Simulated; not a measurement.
Rows from a G0W0 calculation on HfO2 (P4_2/mnm) (G0W0 on LDA, plane waves, PAW; PAW set soft_1; 4×4×6 mesh, 273 empty bands, screening to 138 eV, plasmon pole, PAW set soft_1 files), in eV. Spin-orbit coupling is left out.

| row | k | band | start | Σx | Σc at the solution | Vxc |
| --- | --- | --- | --- | --- | --- | --- |
| A | Γ | v2 | 10.796 | -27.543 | 4.531 | -22.474 |
| B | Γ | v1 | 11.188 | -26.061 | 4.578 | -20.984 |
| C | Γ | c1 | 15.013 | -10.932 | -4.648 | -16.906 |
| D | Γ | c2 | 15.193 | -10.334 | -4.687 | -16.269 |

Work out each quasiparticle level and how far it moved.

The quasiparticle equation reads E = start + Σx + Σc(E) − Vxc.

| row | E (eV) | shift (eV) |
| --- | --- | --- |
| A | 10.257 | −0.539 |
| B | 10.689 | −0.499 |
| C | 16.338 | +1.326 |
| D | 16.442 | +1.249 |

The gap over the computed points goes from 3.83 eV to 5.65 eV.

Limits: not at the basis limit; no spin-orbit coupling.

Wall times in the study that this comes from, which may hold more runs than are used here (HfO2, 6 atoms), all on 1 × NVIDIA H100 80GB HBM3 (shared by up to 6 runs) with 2 threads of AMD EPYC 7R13 (Zen 3), shared host:

| run | level | k-mesh | cutoff | empty bands | screening cutoff | frequencies | runs | wall time |
| --- | --- | --- | --- | --- | --- | --- | --- | --- |
| SCF and bands | LDA | 6×6×8 | 420 eV | – | – | – | 1 | 6.5 s |
| G0W0 | LDA | 4×4×4 to 4×4×6 | 420 eV to 930 eV | 96 to 588 | 69 eV to 230 eV | contour deformation; plasmon pole | 8 | 9.3 to 73 s each |
| SCF and bands | HSE06 | 4×4×4 | 420 eV | – | – | – | 1 | 26 s |
| SCF and bands | r2SCAN | 6×6×8 | 500 eV | – | – | – | 1 | 7.3 s |
| SCF and bands | LDA, spin-orbit | 6×6×8 | 420 eV | – | – | – | 1 | 9.5 s |
| G0W0 | HSE06 | 4×4×6 | 420 eV | 273 | 138 eV | contour deformation | 1 | 62 s |
| SCF and optical response | LDA | 6×6×8 | 420 eV | – | – | – | 1 | 27 s |
| dielectric response | LDA | 4×4×6 | 420 eV | – | – | – | 1 | 25 s |
| SCF and bands | PBE0 | 4×4×4 | 420 eV | – | – | – | 1 | 19 s |
| G0W0 | r2SCAN | 4×4×6 | 500 eV | 273 | 138 eV | contour deformation | 1 | 37 s |

[Runs of the session that timed out or met a known fault of the program may be left out.]

[Cells called generated may have been cut or substituted from an entry of the Crystallography Open Database or the Materials Project.]

[Hosts, paths, dates, database ids (printed as entryN), source tags and the programs' standing remarks are cut or masked in the printed files.]
